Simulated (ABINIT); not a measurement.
# Quasiparticle gap of RbCl (Pm-3m) in ABINIT, part 2 of 3

Aim: the G0W0 gap of RbCl (Pm-3m) on LDA, step by step.

ABINIT 10.8.3; LDA and many-body steps on it, plane waves. Known limits of the many-body steps: not at the basis limit; no spin-orbit coupling; coarse k mesh.

So far. Step 2 (Ground state): The gap is indirect, with the least direct gap 0.10 eV higher.

**3. Bands along the symmetry lines**

Level of this step: DFT, LDA, plane waves, norm-conserving pseudopotentials (ABINIT).

Levels along a band path, at the cheap level, show where the edges lie and whether the meshes to come will hold them.

File run.abi:

```
acell 3*1.0 Angstrom
rprim 
  3.935970510000 0.000000000000 0.000000000000
  0.000000000000 3.935970510000 0.000000000000
  0.000000000000 0.000000000000 3.935970510000
ntypat 2
znucl 37 17
natom 2
typat 1 2
xred 
  0.000000000000 0.000000000000 0.000000000000
  0.500000000000 0.500000000000 0.500000000000
pp_dirpath "pseudos"
pseudos "Rb.upf, Cl.upf"
ecut 24
iscf -2
irdden 1
kptopt 0
nkpt 50
kpt 
  0.00000000 0.00000000 0.00000000
  0.00000000 0.06250000 0.00000000
  0.00000000 0.12500000 0.00000000
  0.00000000 0.18750000 0.00000000
  0.00000000 0.25000000 0.00000000
  0.00000000 0.31250000 0.00000000
  0.00000000 0.37500000 0.00000000
  0.00000000 0.43750000 0.00000000
  0.00000000 0.50000000 0.00000000
  0.06250000 0.50000000 0.00000000
  0.12500000 0.50000000 0.00000000
  0.18750000 0.50000000 0.00000000
  0.25000000 0.50000000 0.00000000
  0.31250000 0.50000000 0.00000000
  0.37500000 0.50000000 0.00000000
  0.43750000 0.50000000 0.00000000
  0.50000000 0.50000000 0.00000000
  0.43750000 0.43750000 0.00000000
  0.37500000 0.37500000 0.00000000
  0.31250000 0.31250000 0.00000000
  0.25000000 0.25000000 0.00000000
  0.18750000 0.18750000 0.00000000
  0.12500000 0.12500000 0.00000000
  0.06250000 0.06250000 0.00000000
  0.00000000 0.00000000 0.00000000
  0.06250000 0.06250000 0.06250000
  0.12500000 0.12500000 0.12500000
  0.18750000 0.18750000 0.18750000
  0.25000000 0.25000000 0.25000000
  0.31250000 0.31250000 0.31250000
  0.37500000 0.37500000 0.37500000
  0.43750000 0.43750000 0.43750000
  0.50000000 0.50000000 0.50000000
  0.43750000 0.50000000 0.43750000
  0.37500000 0.50000000 0.37500000
  0.31250000 0.50000000 0.31250000
  0.25000000 0.50000000 0.25000000
  0.18750000 0.50000000 0.18750000
  0.12500000 0.50000000 0.12500000
  0.06250000 0.50000000 0.06250000
  0.00000000 0.50000000 0.00000000
  0.50000000 0.50000000 0.50000000
  0.50000000 0.50000000 0.43750000
  0.50000000 0.50000000 0.37500000
  0.50000000 0.50000000 0.31250000
  0.50000000 0.50000000 0.25000000
  0.50000000 0.50000000 0.18750000
  0.50000000 0.50000000 0.12500000
  0.50000000 0.50000000 0.06250000
  0.50000000 0.50000000 0.00000000
istwfk *1
nband 15
nbdbuf 2
tolwfr 1e-08
nstep 40
prtwf 0
prtvol 0
indata_prefix "in"
outdata_prefix "out"
tmpdata_prefix "tmp"
```

Launch:

```sh
> OMP_NUM_THREADS=1 mpirun -n 4 abinit run.abi > log
```

Numbers of over 12 decimals in the logs are rounded to 6 here.

Output:

```text
.Version 10.8.3 of ABINIT. v10.8.2 released Aug 2026.

 Symmetries : space group Pm -3 m (#221); Bravais cP (primitive cubic)
[... echo of the input left out ...]
== DATASET  1 ==================================================================
-   mpi_nproc: 4, omp_nthreads: 1 (-1 if OMP is not activated)

--- !DatasetInfo
iteration_state: {dtset: 1, }
dimensions: {natom: 2, nkpt: 50, mband: 15, nsppol: 1, nspinor: 1, nspden: 1, mpw: 2360, }
cutoff_energies: {ecut:  24.0, pawecutdg:  -1.0, }
electrons: {nelect:   1.60000000E+01, charge:   0.00000000E+00, occopt:   1.00000000E+00, tsmear:   1.00000000E-02, }

 Real(R)+Recip(G) space primitive vectors, cartesian coordinates (Bohr,Bohr^-1):
 R(1)=  7.4379063  0.0000000  0.0000000  G(1)=  0.1344464  0.0000000  0.0000000
 R(2)=  0.0000000  7.4379063  0.0000000  G(2)=  0.0000000  0.1344464  0.0000000
 R(3)=  0.0000000  0.0000000  7.4379063  G(3)=  0.0000000  0.0000000  0.1344464
 Unit cell volume ucvol=  4.1148320E+02 bohr^3
 Angles (23,13,12)=  9.00000000E+01  9.00000000E+01  9.00000000E+01 degrees

 getcut: wavevector=  0.0000  0.0000  0.0000  ngfft=  36  36  36
         ecut(hartree)=     24.000   => boxcut(ratio)=   2.19473

--- Pseudopotential description ------------------------------------------------
- Rb Generated using ONCVPSP code by D. R. Hamann
- 37.00000   9.00000  180309                  znucl, zion, pspdat
12 -1012 2 -1 2226                            pspcod,pspxc,lmax,lloc,mmax
     nproj     2     2     2
  pspatm : epsatm=   34.43095479
         --- l  ekb(1:nproj) -->
             0    9.016699   -0.508289
             1    3.217695   -0.387021
             2    1.152608   -1.054299
 pspatm: atomic psp has been read  and splines computed

- Cl Generated using ONCVPSP code by D. R. Hamann
- 17.00000   7.00000  180309                  znucl, zion, pspdat
12 -1012 2 -1 1016                            pspcod,pspxc,lmax,lloc,mmax
     nproj     2     2     2
  pspatm : epsatm=    8.88507506
         --- l  ekb(1:nproj) -->
[...]
pspatm: atomic psp has been read  and splines computed

--------------------------------------------------------------------------------

================================================================================
 prteigrs : about to open file out_EIG
 Non-SCF case, kpt    1 (  0.00000  0.00000  0.00000), residuals and eigenvalues=
  3.44E-09  5.44E-09  3.95E-09  4.96E-09  6.76E-09  2.91E-09  8.15E-09  8.79E-09
  3.43E-09  5.16E-09  9.38E-09  7.12E-09  3.26E-09  8.21E-08  1.48E-07
 -9.1673E-01 -4.6998E-01 -3.2537E-01 -3.2537E-01 -3.2537E-01 -2.0484E-02
 -2.0484E-02 -2.0484E-02  1.4930E-01  2.0090E-01  2.0090E-01  3.8104E-01
[...]
Non-SCF case, kpt    2 (  0.00000  0.06250  0.00000), residuals and eigenvalues=
  9.84E-09  3.99E-09  4.21E-09  5.34E-09  8.85E-09  4.30E-09  2.94E-09  6.48E-09
[...]
7.55E-09  5.11E-09  5.16E-09  5.74E-09  9.93E-09  3.98E-09  2.48E-09  4.26E-09
  7.19E-09  5.72E-09  8.39E-09  5.79E-09  3.99E-09  9.96E-09  4.59E-06
[...]
Non-SCF case, kpt   49 (  0.50000  0.50000  0.06250), residuals and eigenvalues=
[...]
Non-SCF case, kpt   50 (  0.50000  0.50000  0.00000), residuals and eigenvalues=
[...]
-9.1412E-01 -4.6255E-01 -3.4285E-01 -3.4285E-01 -3.2074E-01 -4.8681E-02
 -4.8681E-02 -1.6934E-02  1.9759E-01  2.2701E-01  3.0052E-01  3.0052E-01
[...]
--- !ResultsGS
iteration_state: {dtset: 1, }
comment   : Summary of ground state results
lattice_vectors:
- [  7.4379063,   0.0000000,   0.0000000, ]
- [  0.0000000,   7.4379063,   0.0000000, ]
- [  0.0000000,   0.0000000,   7.4379063, ]
lattice_lengths: [   7.43791,    7.43791,    7.43791, ]
lattice_angles: [ 90.000,  90.000,  90.000, ] # degrees, (23, 13, 12)
lattice_volume:   4.1148320E+02
convergence: {deltae:  0.000E+00, res2:  0.000E+00, residm:  9.989E-09, diffor:  0.000E+00, }
etotal    :  -4.36502463E+01
entropy   :   0.00000000E+00
fermie    :  -1.69342842E-02
cartesian_stress_tensor: null
pressure_GPa: null
xred      :
- [  0.0000E+00,   0.0000E+00,   0.0000E+00, Rb]
- [  5.0000E-01,   5.0000E-01,   5.0000E-01, Cl]
cartesian_forces: null
force_length_stats: {min: null, max: null, mean: null, }

 Integrated electronic density in atomic spheres:
 ------------------------------------------------
 Atom  Sphere_radius  Integrated_density
[...]
================================================================================

 ----iterations are completed or convergence reached----

 Mean square residual over all n,k,spin=   59.655E-10; max=  99.891E-10
 reduced coordinates (array xred) for    2 atoms
       0.000000000000      0.000000000000      0.000000000000
       0.500000000000      0.500000000000      0.500000000000

 cartesian coordinates (angstrom) at end:
    1      0.000000     0.000000     0.000000
    2      1.967985     1.967985     1.967985
 length scales=  1.889726125908  1.889726125908  1.889726125908 bohr
              =  1.000000000000  1.000000000000  1.000000000000 angstroms
 prteigrs : about to open file out_EIG
 Eigenvalues (hartree) for nkpt=  50  k points:
 kpt#   1, nband= 15, wtk=  1.00000, kpt=  0.0000  0.0000  0.0000 (reduced coord)
[...]
kpt#   2, nband= 15, wtk=  1.00000, kpt=  0.0000  0.0625  0.0000 (reduced coord)
[...]
kpt#   3, nband= 15, wtk=  1.00000, kpt=  0.0000  0.1250  0.0000 (reduced coord)
[...]
kpt#  49, nband= 15, wtk=  1.00000, kpt=  0.5000  0.5000  0.0625 (reduced coord)
  -0.91407   -0.46239   -0.34267   -0.34267   -0.32144   -0.04926   -0.04926   -0.01919
   0.20100    0.23108    0.30048    0.30048    0.40083    0.40083    0.45974
 kpt#  50, nband= 15, wtk=  1.00000, kpt=  0.5000  0.5000  0.0000 (reduced coord)
  -0.91412   -0.46255   -0.34285   -0.34285   -0.32074   -0.04868   -0.04868   -0.01693
   0.19759    0.22701    0.30052    0.30052    0.40279    0.40279    0.45721

== END DATASET(S) ==============================================================
================================================================================

 -outvars: echo values of variables after computation  --------
            nband          15
             nkpt          50
          spgroup         221
 [... the other variables as echoed above ...]

 Calculation completed.
```

The job ended after 9 s (4 MPI ranks of Arm Neoverse V1, shared host; peak memory 0.26 GiB; 36 s of CPU time).

Numbers from this step:

```yaml
gap: 4.523 eV
k_of_the_valence_top: 0.5, 0.5, 0
k_of_the_conduction_bottom: 0, 0, 0
least_direct_gap: 4.620 eV
```

The gap is 4.523 eV, as in the run before at this level.

The electronic bands at the labelled points (eV, zero at the top of the highest filled band; v1 is the highest filled band, c1 the lowest empty one):

```csv
point,v4,v3,v2,v1,c1,c2,c3,c4
Γ,-8.39,-0.10,-0.10,-0.10,4.52,5.93,5.93,10.83
halfway,-8.36,-0.96,-0.15,-0.15,5.87,6.42,7.15,10.53
X,-8.32,-1.61,-0.21,-0.21,7.29,7.81,7.97,9.49
halfway,-8.29,-1.24,-0.57,-0.11,6.63,7.29,8.85,9.41
M,-8.27,-0.86,-0.86,0.00,5.84,6.64,8.64,8.64
halfway,-8.32,-0.95,-0.55,-0.13,6.37,6.96,8.04,9.51
Γ,-8.39,-0.10,-0.10,-0.10,4.52,5.93,5.93,10.83
halfway,-8.50,-0.73,-0.67,-0.67,7.37,8.08,8.08,8.65
R,-8.73,-1.27,-1.27,-1.27,9.31,9.31,9.31,9.53
halfway,-8.53,-1.14,-0.79,-0.48,7.45,7.85,8.09,9.24
X,-8.32,-1.61,-0.21,-0.21,7.29,7.81,7.97,9.49
jump to R,-8.73,-1.27,-1.27,-1.27,9.31,9.31,9.31,9.53
halfway,-8.51,-1.07,-1.07,-0.71,7.20,8.06,8.71,8.71
M,-8.27,-0.86,-0.86,0.00,5.84,6.64,8.64,8.64
```

The electronic bands as a text plot (rows in eV, shown from -8.0 to 9.3 only):

```
    8.9 |           ++++++++            ++ +++  ++  ++++  +++++++
    8.2 |     ++++++        ++          +++++    ++++ ++++ +++
    7.5 |   ++ ++++++      +  +       ++++        ++++++++   ++
    6.7 |  ++++    +++++++++++++     +++                      +++
    6.0 |++++        ++++++ +++++++++                          ++
    5.3 |  +                   +     +
    4.6 |++                     +++++
    3.9 |
    3.1 |
    2.4 |
    1.7 |
    1.0 |
    0.3 |            ******                                     *
   -0.5 |*************    *****************       ********   ***
   -1.2 |   ***   ************            **************  *******
   -1.9 |      ***                                      **
   -2.6 |
   -3.3 |
   -4.0 |
   -4.8 |
   -5.5 |
   -6.2 |
   -6.9 |
   -7.6 |
         Γ      X      M          Γ            R        X|R     M
```

**4. Empty states on the mesh, 2×2×2 mesh, 37 bands**

The sums over transitions need many empty states on a uniform mesh; this step solves for them.

File run.abi:

```
acell 3*1.0 Angstrom
rprim 
  3.935970510000 0.000000000000 0.000000000000
  0.000000000000 3.935970510000 0.000000000000
  0.000000000000 0.000000000000 3.935970510000
ntypat 2
znucl 37 17
natom 2
typat 1 2
xred 
  0.000000000000 0.000000000000 0.000000000000
  0.500000000000 0.500000000000 0.500000000000
pp_dirpath "pseudos"
pseudos "Rb.upf, Cl.upf"
ecut 24
ngkpt 2 2 2
nshiftk 1
shiftk 0 0 0
kptopt 1
chksymbreak 0
iscf -2
irdden 1
istwfk *1
nband 37
nbdbuf 4
tolwfr 1e-09
nstep 60
prtvol 0
indata_prefix "in"
outdata_prefix "out"
tmpdata_prefix "tmp"
```

Output:

```text
.Version 10.8.3 of ABINIT. v10.8.2 released Aug 2026.

 Symmetries : space group Pm -3 m (#221); Bravais cP (primitive cubic)
[... echo of the input left out ...]
== DATASET  1 ==================================================================
-   mpi_nproc: 4, omp_nthreads: 1 (-1 if OMP is not activated)

--- !DatasetInfo
iteration_state: {dtset: 1, }
dimensions: {natom: 2, nkpt: 4, mband: 37, nsppol: 1, nspinor: 1, nspden: 1, mpw: 2360, }
cutoff_energies: {ecut:  24.0, pawecutdg:  -1.0, }
electrons: {nelect:   1.60000000E+01, charge:   0.00000000E+00, occopt:   1.00000000E+00, tsmear:   1.00000000E-02, }

 Real(R)+Recip(G) space primitive vectors, cartesian coordinates (Bohr,Bohr^-1):
 R(1)=  7.4379063  0.0000000  0.0000000  G(1)=  0.1344464  0.0000000  0.0000000
 R(2)=  0.0000000  7.4379063  0.0000000  G(2)=  0.0000000  0.1344464  0.0000000
 R(3)=  0.0000000  0.0000000  7.4379063  G(3)=  0.0000000  0.0000000  0.1344464
 Unit cell volume ucvol=  4.1148320E+02 bohr^3
 Angles (23,13,12)=  9.00000000E+01  9.00000000E+01  9.00000000E+01 degrees

 getcut: wavevector=  0.0000  0.0000  0.0000  ngfft=  36  36  36
         ecut(hartree)=     24.000   => boxcut(ratio)=   2.19473

--- Pseudopotential description ------------------------------------------------
- Rb Generated using ONCVPSP code by D. R. Hamann
- 37.00000   9.00000  180309                  znucl, zion, pspdat
12 -1012 2 -1 2226                            pspcod,pspxc,lmax,lloc,mmax
     nproj     2     2     2
  pspatm : epsatm=   34.43095479
         --- l  ekb(1:nproj) -->
             0    9.016699   -0.508289
             1    3.217695   -0.387021
             2    1.152608   -1.054299
 pspatm: atomic psp has been read  and splines computed

- Cl Generated using ONCVPSP code by D. R. Hamann
- 17.00000   7.00000  180309                  znucl, zion, pspdat
12 -1012 2 -1 1016                            pspcod,pspxc,lmax,lloc,mmax
     nproj     2     2     2
  pspatm : epsatm=    8.88507506
         --- l  ekb(1:nproj) -->
[...]
pspatm: atomic psp has been read  and splines computed

--------------------------------------------------------------------------------

================================================================================
 prteigrs : about to open file out_EIG
 Non-SCF case, kpt    1 (  0.00000  0.00000  0.00000), residuals and eigenvalues=
  9.14E-10  5.52E-10  7.89E-11  2.87E-10  5.32E-10  2.20E-10  7.61E-10  7.06E-10
  2.87E-10  2.10E-10  8.91E-10  2.04E-10  5.21E-10  8.26E-10  2.58E-10  5.71E-10
  2.14E-10  2.87E-10  5.66E-10  2.07E-10  6.74E-10  5.58E-10  2.10E-10  3.95E-10
[...]
7.42E-10  3.53E-09  2.30E-05  8.92E-05  2.12E-04
 -9.1673E-01 -4.6998E-01 -3.2537E-01 -3.2537E-01 -3.2537E-01 -2.0484E-02
 -2.0484E-02 -2.0484E-02  1.4930E-01  2.0090E-01  2.0090E-01  3.8104E-01
  3.8104E-01  3.8104E-01  4.8565E-01  4.8565E-01  5.6385E-01  5.6385E-01
  5.6385E-01  6.1827E-01  6.1827E-01  6.1827E-01  6.2022E-01  6.2022E-01
  6.2022E-01  7.9812E-01  8.7473E-01  9.5776E-01  9.5776E-01  9.8443E-01
  9.8443E-01  1.0357E+00  1.0357E+00  1.0357E+00  1.2290E+00  1.2293E+00
  1.2311E+00
 prteigrs : prtvol=0 or 1, do not print more k-points.

--- !ResultsGS
iteration_state: {dtset: 1, }
comment   : Summary of ground state results
lattice_vectors:
- [  7.4379063,   0.0000000,   0.0000000, ]
- [  0.0000000,   7.4379063,   0.0000000, ]
- [  0.0000000,   0.0000000,   7.4379063, ]
lattice_lengths: [   7.43791,    7.43791,    7.43791, ]
lattice_angles: [ 90.000,  90.000,  90.000, ] # degrees, (23, 13, 12)
lattice_volume:   4.1148320E+02
convergence: {deltae:  0.000E+00, res2:  0.000E+00, residm:  9.966E-10, diffor:  0.000E+00, }
etotal    :  -4.36502463E+01
entropy   :   0.00000000E+00
fermie    :  -1.69342842E-02
cartesian_stress_tensor: null
pressure_GPa: null
xred      :
- [  0.0000E+00,   0.0000E+00,   0.0000E+00, Rb]
- [  5.0000E-01,   5.0000E-01,   5.0000E-01, Cl]
cartesian_forces: null
force_length_stats: {min: null, max: null, mean: null, }

 Integrated electronic density in atomic spheres:
 ------------------------------------------------
 Atom  Sphere_radius  Integrated_density
[...]
================================================================================

 ----iterations are completed or convergence reached----

 Mean square residual over all n,k,spin=   50.846E-11; max=  99.657E-11
 reduced coordinates (array xred) for    2 atoms
       0.000000000000      0.000000000000      0.000000000000
       0.500000000000      0.500000000000      0.500000000000

 cartesian coordinates (angstrom) at end:
    1      0.000000     0.000000     0.000000
    2      1.967985     1.967985     1.967985
 length scales=  1.889726125908  1.889726125908  1.889726125908 bohr
              =  1.000000000000  1.000000000000  1.000000000000 angstroms
 prteigrs : about to open file out_EIG
 Eigenvalues (hartree) for nkpt=   4  k points:
 kpt#   1, nband= 37, wtk=  0.12500, kpt=  0.0000  0.0000  0.0000 (reduced coord)
[...]
0.56385    0.56385    0.56385    0.61827    0.61827    0.61827    0.62022    0.62022
   0.62022    0.79812    0.87473    0.95776    0.95776    0.98443    0.98443    1.03566
   1.03566    1.03566    1.22901    1.22927    1.23105
 prteigrs : prtvol=0 or 1, do not print more k-points.

== END DATASET(S) ==============================================================
================================================================================

 -outvars: echo values of variables after computation  --------
            nband          37
             nkpt           4
          spgroup         221
 [... the other variables as echoed above ...]

 Calculation completed.
```

Run time: 4.2 s. Hardware: 4 MPI ranks; peak memory 0.24 GiB.

This step gave:

| Property | Result |
| --- | --- |
| gap | 4.523 eV |
| k of the valence top | 0.5, 0.5, 0 |
| k of the conduction bottom | 0, 0, 0 |
| least direct gap | 4.620 eV |
| k points computed | 4 |
| lowest point of the top converged band, above the valence top | 27.69 eV |

On this mesh the gap is 4.523 eV.

**5. Screening, 2×2×2 mesh, 33 bands, screening to 87.1 eV**

The RPA dielectric matrix is built and inverted for each q.

This step: RPA screening on LDA, plane waves, norm-conserving pseudopotentials.

Changes to run.abi since step 4:

```diff
@@ -20,10 +20,11 @@
 chksymbreak 0
-iscf -2
-irdden 1
 istwfk *1
-nband 37
-nbdbuf 4
-tolwfr 1e-09
-nstep 60
-prtvol 0
+occopt 1
+irdwfk 1
+optdriver 3
+nband 33
+ecuteps 3.2
+inclvkb 2
+awtr 1
+symchi 1
 indata_prefix "in"
```

Output:

```text
.Version 10.8.3 of ABINIT. v10.8.2 released Aug 2026.

 Symmetries : space group Pm -3 m (#221); Bravais cP (primitive cubic)
[... echo of the input left out ...]
== DATASET  1 ==================================================================
-   mpi_nproc: 4, omp_nthreads: 1 (-1 if OMP is not activated)

--- !DatasetInfo
iteration_state: {dtset: 1, }
dimensions: {natom: 2, nkpt: 4, mband: 33, nsppol: 1, nspinor: 1, nspden: 1, mpw: 2360, }
cutoff_energies: {ecut:  24.0, pawecutdg:  -1.0, }
electrons: {nelect:   1.60000000E+01, charge:   0.00000000E+00, occopt:   1.00000000E+00, tsmear:   1.00000000E-02, }

 SCREENING: Calculation of the susceptibility and dielectric matrices

 Based on a program developped by R.W. Godby, V. Olevano, G. Onida, and L. Reining.
 Incorporated in ABINIT by V. Olevano, G.-M. Rignanese, and M. Torrent.
.Using double precision arithmetic ; gwpc =  8

[... cell and pseudopotentials left out ...]
--------------------------------------------------------------------------------

 ==== K-mesh for the wavefunctions ====
 Number of points in the irreducible wedge :     4
[... list of points left out ...]
 Together with 48 symmetry operations and time-reversal symmetry
 yields     8 points in the full Brillouin Zone.

 ==== Q-mesh for the screening function ====
 Number of points in the irreducible wedge :     4
[... list of points left out ...]
 Together with 48 symmetry operations and time-reversal symmetry
 yields     8 points in the full Brillouin Zone.

 setmesh: FFT mesh size selected  =    24x   24x   24
          total number of points  =        13824

 vcoul_init : cutoff-mode = AUXILIARY_FUNCTION
 q-points for optical limit:   1
     1)      0.000010    0.000020    0.000030

- screening: taking advantage of time-reversal symmetry
- Maximum band index for partially occupied states nbvw = 8
- Remaining bands to be divided among processors   nbcw = 25
- Number of bands treated by each node ~6

 Number of electrons calculated from density =   16.0000; Expected =   16.0000
 average of density, n =  0.038884
 r_s =    1.8311
 omega_plasma =   19.0213 [eV]

 calculating chi0 at frequencies [eV] :
  1    0.000000E+00    0.000000E+00
  2    0.000000E+00    1.902127E+01

--------------------------------------------------------------------------------
  q-point number  1        q = ( 0.000000, 0.000000, 0.000000) [r.l.u.]
--------------------------------------------------------------------------------
[... chi0 elements left out ...]
 For q-point:  0.000010 0.000020 0.000030
  dielectric constant =   3.1296
  dielectric constant without local fields =   3.6157

  Average fulfillment of the sum rule on Im[epsilon] for q-point    1 :     48.22  [%]
[... wings left out ...]
  q-point number  2        q = ( 0.500000, 0.000000, 0.000000) [r.l.u.]
--------------------------------------------------------------------------------
[... chi0 elements left out ...]
  Average fulfillment of the sum rule on Im[epsilon] for q-point    2 :     64.66  [%]

 [... 2 further q-points ...]
```

The job ended after 2.7 s (4 MPI ranks; peak memory 0.09 GiB).

Numbers from this step:

* ε∞ with local fields, on this mesh, along the program's q direction: 3.130
* the same without local fields: 3.616
* plasma frequency: 19.02 eV
* plane waves in the screening matrix: 93

Local fields lower ε∞ by 13 %. On a Γ-centred mesh this coarse the value itself is usually too large, while a short band sum pulls it down.

(Part 2 of 3 ends here.)

[Paths, hosts, dates, memory and timing lines, banners, echoed tables and standing remarks are left out of the program output.]

[Logs are printed without paths, hosts, clocks, repeated set-up lines and the standing remarks that a program may print on its own settings, such as how far it seeks lower states.]

[Runs of the session that timed out or met a known fault of the program may be left out.]

[Hosts, paths, dates, database ids (printed as entryN), source tags and the programs' standing remarks are cut or masked in the printed files.]

[G0W0 gaps are taken among the corrected bands and points alone; a level outside them can change the order at an edge.]

[Where the unnamed code stands beside ABINIT at settings called matched, ABINIT's density can come from a denser mesh and the files from another edition; pairs whose starting gaps differed by over 0.03 eV were left out, so agreement reads better than it is.]
